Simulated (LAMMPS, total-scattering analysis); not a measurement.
## Total scattering from 90GeO2-8Gd2O3-3CaO (mol %) at 300 K

The model: classical molecular dynamics (LAMMPS) with the Morse and Coulomb pair potential with partial charges (Pedone, Malavasi, Menziani, Cormack and Segre, J. Phys. Chem. B 110, 11780 (2006)); 598 atoms; 598 atoms placed at random at 4.18 g/cm^3, melted at 4000 K for 8 ps, cooled at 200 K/ps. Composition: Ge 28.6, Gd 5.0, Ca 0.8, O 65.5 atom %. Production: 20 frames 0.4 ps apart at 300 K, 3 GPa.

S(Q) is the Faber–Ziman total, Σ ci cj fi fj (Sij − 1)/⟨f⟩² + 1. Below 4 Å⁻¹ the partials are summed on the cell's own reciprocal vectors (from 0.31 Å⁻¹) and folded with a Gaussian of σ = 0.07 Å⁻¹; above it they are transforms of g(r) out to 10.1 Å, tapered over the last 40 %. X-rays take neutral-atom form factors; neutrons are left out, since Gd absorb resonantly. G(r) = 4πrρ₀[g(r) − 1] carries the resolution of a Lorch-windowed transform up to 18 Å⁻¹. The patterns are simulated, not measured. The potential has fixed partial charges and no three-body term, so angles and changes of cation coordination with composition are its weak points, and some glasses come out too dense.

Predict the density, the maxima of S(Q) and G(r), and the first shells.

Density 4.717 g/cm³, ρ₀ = 0.0720 Å⁻³. Mean square displacements over the run: Ge 0.05, Gd 0.08, Ca 0.07, O 0.08 Å²; the sample is rigid on the time of the run.

Maxima of S(Q), Q in Å⁻¹ (height): X-ray: 1.92 (1.86), 4.27 (1.42), 5.98 (1.10), 8.03 (1.13), 11.98 (1.09), 15.57 (1.05).

```tsv
Q (Å⁻¹)	X-ray
0.60	-0.48
0.85	-0.48
1.10	-0.49
1.35	-0.16
1.60	0.62
1.85	1.78
2.10	1.47
2.35	1.22
2.60	0.54
2.85	0.37
3.10	0.26
3.35	0.71
3.60	1.01
3.85	1.25
4.10	1.39
4.35	1.40
4.60	1.20
4.85	0.94
5.10	0.82
5.35	0.87
5.60	0.98
5.85	1.08
6.10	1.09
6.35	0.98
6.60	0.85
6.85	0.82
7.10	0.89
7.35	0.98
7.60	1.06
7.85	1.11
8.10	1.13
8.35	1.10
8.60	1.06
8.85	1.02
9.10	0.97
9.35	0.93
9.60	0.94
9.85	0.97
10.10	0.97
10.35	0.96
10.60	0.95
10.85	0.96
11.10	1.00
11.35	1.04
11.60	1.06
11.85	1.08
```

Maxima of G(r), r in Å (Å⁻²): X-ray: 1.73 (1.26), 2.25 (-1.00), 3.37 (2.15), 4.42 (0.54), 7.39 (0.35), 9.07 (0.09).

```csv
pair,first peak (Å),g there,first minimum (Å),g there,neighbours,X-ray weight (f = Z)
Ge–O,1.72,16.8,2.18,0.07,"4.2 O per Ge, 1.8 Ge per O",0.30
Gd–O,2.25,4.7,3.10,0.43,"6.1 O per Gd, 0.5 Gd per O",0.11
O–O,2.76,3.4,4.00,0.65,11.8,0.09
Ge–Ge,3.36,4.0,3.70,0.43,4.1,0.27
Gd–Gd,3.63,4.0,4.17,1.19,no clear end of the shell,0.03
Ge–Gd,3.68,3.5,4.32,0.61,"1.3 Gd per Ge, 7.3 Ge per Gd",0.19
```

Bonded neighbours (only these pairs count: cutoffs Ge–O 2.18 Å, Gd–O 3.1 Å): Ge: 4 84 %, 5 16 %; Gd: 4 0.8 %, 5 19 %, 6 50 %, 7 27 %, 8 3.3 %; O: 1 0.8 %, 2 71 %, 3 26 %, 4 1.3 %. For Gd–O g doesn't fall to zero at the cutoff, so those shares hang on where it is put. Bridging oxygens per network former of four or fewer bonds: Ge: Q2 3.1 %, Q3 42 %, Q4 55 %. Oxygen by network formers bound (Si, B, P, Ge and Al count): one 20 %, two 77 %, three or more 2.4 %. O–Ge–O peak at 106°, Ge–O–Ge peak at 136° and O–Gd–O peak at 82°. These counts come from 4 frames.

Unlike atoms are nearest: the pair functions peak at 1.72 Å (Ge–O) and 2.76 Å (O–O). The ratio of these peaks, 1.61 (±0.04), compares with 1.73 for a triangle, 1.63 for a tetrahedron and 1.41 for an octahedron, and Ge has 4.2 anions.

Cost of the run (LAMMPS, dynamics of 20853 steps in all, Ca5Gd30Ge171O392, 598 atoms): 65 s of wall time on 1 thread of Intel Xeon Platinum 8488C (Sapphire Rapids), shared host.

[Logs are printed without paths, hosts, clocks, repeated set-up lines and the standing remarks that a program may print on its own settings, such as how far it seeks lower states.]
